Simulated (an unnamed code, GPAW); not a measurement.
# Accuracy in the optics of VO2 (model structure)

Aim: to see which settings the spectrum of VO2 (model structure) depends on. The structure is a model built here, which may or may not match a known phase. The cell is first relaxed with the unnamed code.

Main program and level: GPAW 26.7.0; DFT, revPBE, plane-wave PAW (GPAW data sets), scalar-relativistic, RPA, optical limit.

### 1. The starting structure

The cell holds 3 atoms: 1 V and 2 O. Its edges and angles: a = 2.571 Å, b = 2.571 Å, c = 28.578 Å, α = 90.0°, β = 90.0°, γ = 120.0°. All S replaced by O in a single layer of VS2. Vacuum lies along c. The height across the vacuum is the one that the program set for its solve, not the one typed.

### 2. Relaxation

Spectra hang on bond lengths, so the cell is first brought to its minimum.

This step: DFT, revPBE, plane-wave PAW, default files, scalar-relativistic, relaxation (unnamed code).

The input, input.yaml:

```yaml
crystal:
  lattice:
    - [2.5713309476, -2.9e-09, 0.0]
    - [-1.2856654713, 2.2268379236, 0.0]
    - [0.0, 0.0, 18.96166474]
  atoms:
    - { symbol: V, position: [0.0, 0.0, 0.5], spin: 2.0 }
    - { symbol: O, position: [0.3333333333, 0.6666666667, 0.56299323] }
    - { symbol: O, position: [0.3333333333, 0.6666666667, 0.43700677] }
  periodic: [true, true, false]
magnetization:
  spin_polarized: true
kpoints:
  mp_grid: { grid: [10, 10, 1] }
scf:
  occupations: { method: fermi_dirac, width: 0.05 }
hamiltonian:
  xc: revpbe
output:
  forces: true
  stress: true
  write_density: true
  write_potential: true
  elf: true
  volumetric_format: npy
relax:
  f_tol: 0.02
  max_steps: 50
  cell: {}
```

Command:

```bash
$ dft run input.yaml --threads 1 --pin off --max-ram 4096MiB --backend cpu --events-out ev --progress --plain --runs-dir out
```

Numbers of over 12 decimals in the logs are rounded to 6 here.

What it wrote:

```text
[...]
cell:  # Å, volume = 188.1061 Å³
    - [2.756903, -3.102190073058316e-9, 0]
    - [-1.378452, 2.387548, 0]
    - [0, 0, 28.577826]
  atoms:
    - { symbol: V, position: [-4.934324553817781e-17, -2.4671622769088907e-17, 0.331755] }
    - { symbol: O, position: [0.333333, 0.666667, 0.371544] }
    - { symbol: O, position: [0.333333, 0.666667, 0.291966] }
[key lines of the parts left out:]
SCF converged after 6 iterations
Magnetization: 0.6430 μB (12.8215 up, 12.1785 down)
Free energy (F): -4054.329934 eV
Fermi energy:    -7.463599 eV
P = ½ c Tr σ = 0.0059 N/m
```

It took 73 s on 1 thread of Arm Neoverse V2, shared host; peak memory 0.44 GiB.

With the open boundary the program solves in a cell lengthened to 28.6 Å along the normal; volumes below are of that cell.

Step by step:

```tsv
step	energy less that of the first step (eV)	largest force component (eV/Å)	volume (Å³)
1	0.0000	0.5619	163.63
2	-0.4907	0.6610	179.98
3	-0.5326	0.2855	184.66
4	-0.5363	0.0117	186.12
5	-0.5362	0.0002	186.24
6*	-0.5830	0.0070	186.24
7	-0.5844	0.0009	187.91
8	-0.5842	0.0002	188.11
9*	-0.5856	0.0001	188.11
```

Relaxation steps marked * repeat the geometry before them on a plane-wave basis chosen anew for their cell, so energy and pressure can jump there.

The run keeps the 12 symmetry operations that it works with, so distortions that break them were not tested.

```tsv
cell as run	before	after	change
a (Å)	2.571	2.757	+7.2 %
b (Å)	2.571	2.757	+7.2 %
```

The atoms that moved most (Å, along periodic axes as changes of fractional coordinates times the final cell, across vacuum about the mean position):

```tsv
atom	dx	dy	dz	length
O2	0.000	0.000	-0.057	0.057
O3	0.000	0.000	0.057	0.057
```

The relaxed structure:

```
V O
1.0
     2.75690    0.00000    0.00000
    -1.37845    2.38755    0.00000
     0.00000    0.00000   28.57783
V O
1 2
Direct
  0.00000 0.00000 0.33175
  0.33333 0.66667 0.37154
  0.33333 0.66667 0.29197
```

The relaxation ends with a largest force component of 1.3e-4 eV/Å.

### 3. Ground state

First the ground state: is it a metal or has it a gap?

This step: DFT, revPBE, plane-wave PAW (GPAW data sets), scalar-relativistic, ground state (GPAW 26.7.0).

The cell differs from the one that the last finished run ended in (c 28.578 → 18.962 Å).

The input, gs.py:

```python
from ase import Atoms
from ase.dft.bandgap import bandgap
from gpaw import GPAW, PW, FermiDirac

atoms = Atoms(['V', 'O', 'O'],
              cell=[[2.756903341519, -0.000000003080, 0.000000000000],
                    [-1.378451668092, 2.387548331074, 0.000000000000],
                    [0.000000000000, 0.000000000000, 18.961664740000]],
              scaled_positions=[[1.000000000000, 1.000000000000, 0.500000000000],
                                [0.333333333333, 0.666666666667, 0.559967629200],
                                [0.333333333333, 0.666666666667, 0.440032370800]],
              pbc=[True, True, False])
atoms.set_initial_magnetic_moments([2.0, 0.0, 0.0])
atoms.calc = GPAW(mode=PW(450), xc='revPBE', kpts={'size': (9, 9, 1), 'gamma': True},
                  occupations=FermiDirac(0.05), maxiter=150, txt='gs.txt')
print('energy (eV)', atoms.get_potential_energy())
print('Fermi level (eV)', atoms.calc.get_fermi_level())
print('valence electrons', atoms.calc.get_number_of_electrons())
print('gap (eV)', bandgap(atoms.calc, output=None)[0])
print('direct gap (eV)', bandgap(atoms.calc, direct=True, output=None)[0])
print('moments', atoms.get_magnetic_moments().round(3).tolist())
atoms.calc.write('gs.gpw')
```

Command:

```bash
$ OMP_NUM_THREADS=1 python gs.py
```

What it wrote:

```text
__  _  _
 | _ |_)|_||  |
 |__||  | ||/\| - 26.7.0

Versions:
  Python: 3.12.14
  ASE:    3.29.0
  Numpy:  2.5.5
  Scipy:  1.18.1
  Libxc:  7.0.0

Input parameters:
  mode=PW(ecut=450.000000),
  kpts=MonkhorstPack(size=(9, 9, 1), gamma=True),
  maxiter=150,
  occupations=Occupations(name='fermi-dirac', width=0.05, fixmagmom=False),
  xc=XC(name='revPBE')

Diagonalizing LCAO Hamiltonian
Converting LCAO to pw mode

[...]
|          5 |       -22.104 |     1.000 |       -22.111 |     1.000 |
[...]
|         19 |         2.847 |     0.000 |         2.937 |     0.000 |
|         20 |         3.648 |     0.000 |         3.738 |     0.000 |

No gap
No difference between direct/indirect transitions
vacuum-level: 3.252  # V

--- standard output ---
energy (eV) -22.189773
Fermi level (eV) -4.201315
valence electrons 25.0
gap (eV) 0.0
direct gap (eV) 0.0
moments [0.64, -0.009, -0.009]
[key lines of the parts left out:]
Converged in 14 steps
Free energy:     -22.196842
dipole moment: (-4.322194, -5.306773, 0.000005)  # |e|*Ang
```

Read-outs, printed or worked out from the files:

```
energy       : -22.19 eV
Fermi energy : -4.201 eV
electrons    : 25
site moments : 0.64, -0.009, -0.009 μB
```

There are states at the Fermi level within the smearing, so the occupations stay smeared and the carriers get a Drude term.

### 4. Bands for the response

At the fixed density, many empty bands are solved on the mesh of the response, since the spectrum sums over them.

This step: DFT, revPBE, plane-wave PAW (GPAW data sets), scalar-relativistic, bands at fixed density (GPAW 26.7.0).

The input, nscf.py:

```python
from ase.dft.bandgap import bandgap
from gpaw import GPAW, FermiDirac

calc = GPAW('gs.gpw').fixed_density(kpts={'size': (32, 32, 1), 'gamma': True}, nbands=47, convergence={'bands': 41},
                                    occupations=FermiDirac(0.05), txt='nscf.txt')
print('gap (eV)', bandgap(calc, output=None)[0])
print('direct gap (eV)', bandgap(calc, direct=True, output=None)[0])
print('top band over the Fermi level (eV)', min(calc.get_eigenvalues(kpt=k)[40] for k in range(len(calc.get_ibz_k_points()))) - calc.get_fermi_level())
calc.write('full.gpw', mode='all')
```

Command:

```bash
$ OMP_NUM_THREADS=1 python nscf.py
```

What it wrote:

```text
Diagonalizing LCAO Hamiltonian
Converting LCAO to pw mode
convergence criteria:
- Maximum integral of absolute [eigenst]ate change: 4e-08 eV^2 / valence electron
maximum number of iterations: 150

SCF iterations
|iter     |      energy | eigst |  dens |  magmom |
|iter:   1||             | +3.35 |       |  +0.7178|
|iter:   2||             | +2.05 |       |  +0.7178|
|iter:   3||             | +1.21 |       |  +0.7178|
[...]
|iter:  14||             | -6.80 |       |  +0.7178|
|iter:  15||             | -7.33 |       |  +0.7178|
|iter:  16||             | -7.97c|       |  +0.7178|
SCF steps: 16
  __  _  _
 | _ |_)|_||  |
 |__||  | ||/\| - 26.7.0

Versions:
  Python: 3.12.14
  ASE:    3.29.0
  Numpy:  2.5.5
  Scipy:  1.18.1
  Libxc:  7.0.0

Input parameters:
  mode=PW(ecut=450.000000),
  convergence={'bands': 41},
  gpts=array([14, 14, 96]),
  kpts=MonkhorstPack(size=(32, 32, 1), gamma=True),
  maxiter=150,
  nbands=47,
  occupations=Occupations(name='fermi-dirac', width=0.05, fixmagmom=False),
  parallel={},
  xc=XC(name='revPBE')

--- standard output ---
gap (eV) 0.0
direct gap (eV) 0.0
top band over the Fermi level (eV) 20.729228
```

### 5. Dielectric function, RPA

Local fields let the induced charge screen the field inside the cell, which as a rule lowers ε, most along directions where the density is uneven.

This step: DFT, revPBE, plane-wave PAW (GPAW data sets), scalar-relativistic, RPA, optical limit (GPAW 26.7.0).

The input, df.py:

```python
from gpaw.response.df import DielectricFunction

df = DielectricFunction('full.gpw', frequencies={'type': 'nonlinear', 'domega0': 0.03, 'omega2': 8},
                        ecut=50,
                        eta=0.15,
                        nbands=41,
                        truncation='2D',
                        rate=0.2,
                        txt='df.txt')
for direction in ['x', 'z']:
    df.get_polarizability(xc='RPA', direction=direction, filename=f'df_{direction}.csv')
```

Command:

```bash
$ OMP_NUM_THREADS=1 python df.py
```

What it wrote:

```text
Using integrator: PointIntegrator
NonLinearFrequencyDescriptor(from 0.000 to 96.040 eV, 537 points)
Nonperiodic BCs:  [False False  True]
Using integrator: PointIntegrator
NonLinearFrequencyDescriptor(from 0.000 to 96.040 eV, 537 points)
Nonperiodic BCs:  [False False  True]
Using integrator: PointIntegrator

Calculating chi0 body with:
    Ground state adapter containing:
    Number of spins: 2
    Number of kpoints: 1024
    Number of irreducible kpoints: 102
    Number of completely occupied states: 12
    Number of partially occupied states: 13

[...]
Integral kind: spectral function wings

Calculating drude chi0 with:
    Number of frequency points:537
    Plasma frequency decay rate: 0.2 eV

    Ground state adapter containing:
    Number of spins: 2
    Number of kpoints: 1024
    Number of irreducible kpoints: 102
    Number of completely occupied states: 12
    Number of partially occupied states: 13

Symmetries of q_c:
    Direct symmetries (Uq -> q): 12
    Indirect symmetries (TUq -> q): 12
In total 24 allowed symmetries.

102 groups of equivalent kpoints. 90.0390625% reduction.

Integral kind: intraband
Plasma frequency:
[[1.21-0.j 0.  +0.j 0.  +0.j]
 [0.  +0.j 1.21-0.j 0.  +0.j]
 [0.  +0.j 0.  +0.j 0.  +0.j]]
```

Numbers from this step:

| Item | Value |
| --- | --- |
| strongest absorbance peak | 5.846 eV |
| peak absorbance | 12.29 % |

Table of absorbance of the free sheet, E ∥ x by photon energy; read off at these points:

```tsv
photon energy (eV)	absorbance of the free sheet, E ∥ x (%)
1.00	0.703
1.50	1.81
2.00	4.60
2.50	6.69
3.00	4.16
3.50	2.50
4.00	4.97
4.50	7.44
5.00	7.82
5.50	10.6
5.87	12.3
6.00	11.9
6.50	11.8
7.00	9.79
7.50	7.09
8.00	4.60
8.50	3.55
9.00	1.94
9.50	1.02
10.00	1.33
10.50	2.37
11.00	2.41
11.50	2.71
12.00	3.02
12.50	3.13
13.00	3.32
13.50	3.54
13.77	3.67
14.00	3.49
14.50	3.08
15.00	2.41
15.50	2.37
16.00	2.56
16.50	2.75
17.00	2.71
17.50	3.22
18.00	3.74
18.50	4.72
19.00	5.47
19.50	6.19
```

The most distinct maxima of the absorbance of the free sheet, E ∥ x lie at 2.51 and 5.87 eV, the highest at 5.87 eV.

### 6. Coarser mesh, 16×16×1

A change of the response mesh tests the sum over the zone.

This step: DFT, revPBE, plane-wave PAW (GPAW data sets), scalar-relativistic, bands at fixed density (GPAW 26.7.0).

Changes to nscf.py since step 4:

```diff
@@ -3,3 +3,3 @@
 
-calc = GPAW('gs.gpw').fixed_density(kpts={'size': (32, 32, 1), 'gamma': True}, nbands=47, convergence={'bands': 41},
+calc = GPAW('gs.gpw').fixed_density(kpts={'size': (16, 16, 1), 'gamma': True}, nbands=47, convergence={'bands': 41},
                                     occupations=FermiDirac(0.05), txt='nscf.txt')
```

Command:

```bash
$ OMP_NUM_THREADS=1 python nscf.py
```

What it wrote:

```text
Diagonalizing LCAO Hamiltonian
Converting LCAO to pw mode
convergence criteria:
- Maximum integral of absolute [eigenst]ate change: 4e-08 eV^2 / valence electron
maximum number of iterations: 150

SCF iterations
|iter     |      energy | eigst |  dens |  magmom |
|iter:   1||             | +3.35 |       |  +0.7178|
|iter:   2||             | +2.05 |       |  +0.7178|
|iter:   3||             | +1.22 |       |  +0.7178|
[...]
|iter:  13||             | -6.42 |       |  +0.7178|
|iter:  14||             | -7.04 |       |  +0.7178|
|iter:  15||             | -7.59c|       |  +0.7178|
SCF steps: 15
  __  _  _
 | _ |_)|_||  |
 |__||  | ||/\| - 26.7.0

Versions:
  Python: 3.12.14
  ASE:    3.29.0
  Numpy:  2.5.5
  Scipy:  1.18.1
  Libxc:  7.0.0

Input parameters:
  mode=PW(ecut=450.000000),
  convergence={'bands': 41},
  gpts=array([14, 14, 96]),
  kpts=MonkhorstPack(size=(16, 16, 1), gamma=True),
  maxiter=150,
  nbands=47,
  occupations=Occupations(name='fermi-dirac', width=0.05, fixmagmom=False),
  parallel={},
  xc=XC(name='revPBE')

--- standard output ---
gap (eV) 0.0
direct gap (eV) 0.0
top band over the Fermi level (eV) 20.900653
```

### 7. Dielectric function on the coarser mesh, 16×16×1

The spectrum is a sum over the zone, so the mesh is the first thing to converge.

This step: DFT, revPBE, plane-wave PAW (GPAW data sets), scalar-relativistic, RPA, optical limit (GPAW 26.7.0).

Changes to df.py since step 5:

```diff
@@ -9,3 +9,3 @@
                         txt='df.txt')
-for direction in ['x', 'z']:
+for direction in ['x']:
     df.get_polarizability(xc='RPA', direction=direction, filename=f'df_{direction}.csv')
```

Command:

```bash
$ OMP_NUM_THREADS=1 python df.py
```

What it wrote:

```text
Using integrator: PointIntegrator
NonLinearFrequencyDescriptor(from 0.000 to 96.040 eV, 537 points)
Nonperiodic BCs:  [False False  True]
Using integrator: PointIntegrator
NonLinearFrequencyDescriptor(from 0.000 to 96.040 eV, 537 points)
Nonperiodic BCs:  [False False  True]
Using integrator: PointIntegrator

Calculating chi0 body with:
    Ground state adapter containing:
    Number of spins: 2
    Number of kpoints: 256
    Number of irreducible kpoints: 30
    Number of completely occupied states: 12
    Number of partially occupied states: 13

[...]
Integral kind: spectral function wings

Calculating drude chi0 with:
    Number of frequency points:537
    Plasma frequency decay rate: 0.2 eV

    Ground state adapter containing:
    Number of spins: 2
    Number of kpoints: 256
    Number of irreducible kpoints: 30
    Number of completely occupied states: 12
    Number of partially occupied states: 13

Symmetries of q_c:
    Direct symmetries (Uq -> q): 12
    Indirect symmetries (TUq -> q): 12
In total 24 allowed symmetries.

30 groups of equivalent kpoints. 88.28125% reduction.

Integral kind: intraband
Plasma frequency:
[[1.08-0.j 0.  +0.j 0.  +0.j]
 [0.  +0.j 1.08-0.j 0.  +0.j]
 [0.  +0.j 0.  +0.j 0.  +0.j]]
```

The sum runs over mesh points 0.16 Å⁻¹ apart with no interpolation, so peaks are partly noise of the mesh, and the Drude plasma energy, a sum over the Fermi surface, isn't converged.

The absorbance of the free sheet has structure finer than the step of the table below, so its rows give means over 0.5 eV, whole bins alone (the curve runs from 0.619 to 19.9 eV). Peaks (eV: height): base run 2.51: 6.69, 5.87: 12.3; dielectric function on the coarser mesh, 16×16×1 2.51: 6.70, 5.87: 12.5, 13.51: 4.12.

The runs together. The absorbance of the free sheet by photon energy; means over each step:

```tsv
photon energy (eV)	base run (%)	dielectric function on the coarser mesh, 16×16×1 (%)
1.0	0.773	0.655
1.5	1.79	1.71
2.0	4.51	4.48
2.5	6.18	6.20
3.0	4.05	4.03
3.5	2.88	2.86
4.0	4.90	4.90
4.5	7.20	7.17
5.0	7.98	7.98
5.5	10.6	10.6
6.0	11.9	11.9
6.5	11.7	11.7
7.0	9.84	9.81
7.5	7.07	7.03
8.0	4.82	4.84
8.5	3.68	3.69
9.0	2.05	2.04
9.5	1.07	1.06
10.0	1.40	1.39
10.5	2.32	2.29
11.0	2.44	2.50
11.5	2.72	2.66
12.0	3.00	3.09
12.5	3.20	3.18
13.0	3.32	3.13
13.5	3.53	3.78
14.0	3.53	3.38
14.5	3.06	3.08
15.0	2.46	2.52
15.5	2.42	2.32
16.0	2.60	2.65
16.5	2.73	2.79
17.0	2.78	2.67
17.5	3.23	3.29
18.0	3.75	3.78
18.5	4.68	4.54
19.0	5.48	5.64
19.5	6.18	6.08
```

### 8. Summary of results

```json
{
  "strongest absorbance peak": "5.85 eV",
  "peak absorbance": "12.3 %"
}
```

In the base run the highest peak of the absorbance, the carriers’ rise at the lowest energies apart, is 12.3 % of normally incident light, at 5.85 eV (E ∥ x, up to 20 eV). The carriers' damping of 0.2 eV is typed, not computed; it shapes the response at the lowest energies. The magnetic state comes from one start and need not be the lowest. The sum runs over mesh points, so small or evenly spaced maxima can still be ripples of the mesh. GPAW gives the polarisability directly, with the Coulomb interaction cut off across the sheet. In this version of GPAW the matrix elements of the optical limit are incomplete, which can lower ε − 1 by up to a tenth where first-row anions or d states rule, and shift it by more in d metals. GPAW's carrier term has the form −ωp²/(ω + i·rate)², which damps like twice the rate and fails at low energy, so the curves leave the lowest energies out.

[Machine, clock and banner lines and Python warnings are left out of the logs.]

[Logs are printed without paths, hosts, clocks, repeated set-up lines and the standing remarks that a program may print on its own settings, such as how far it seeks lower states.]

[Hosts, paths, dates, database ids (printed as entryN), source tags and the programs' standing remarks are cut or masked in the printed files.]
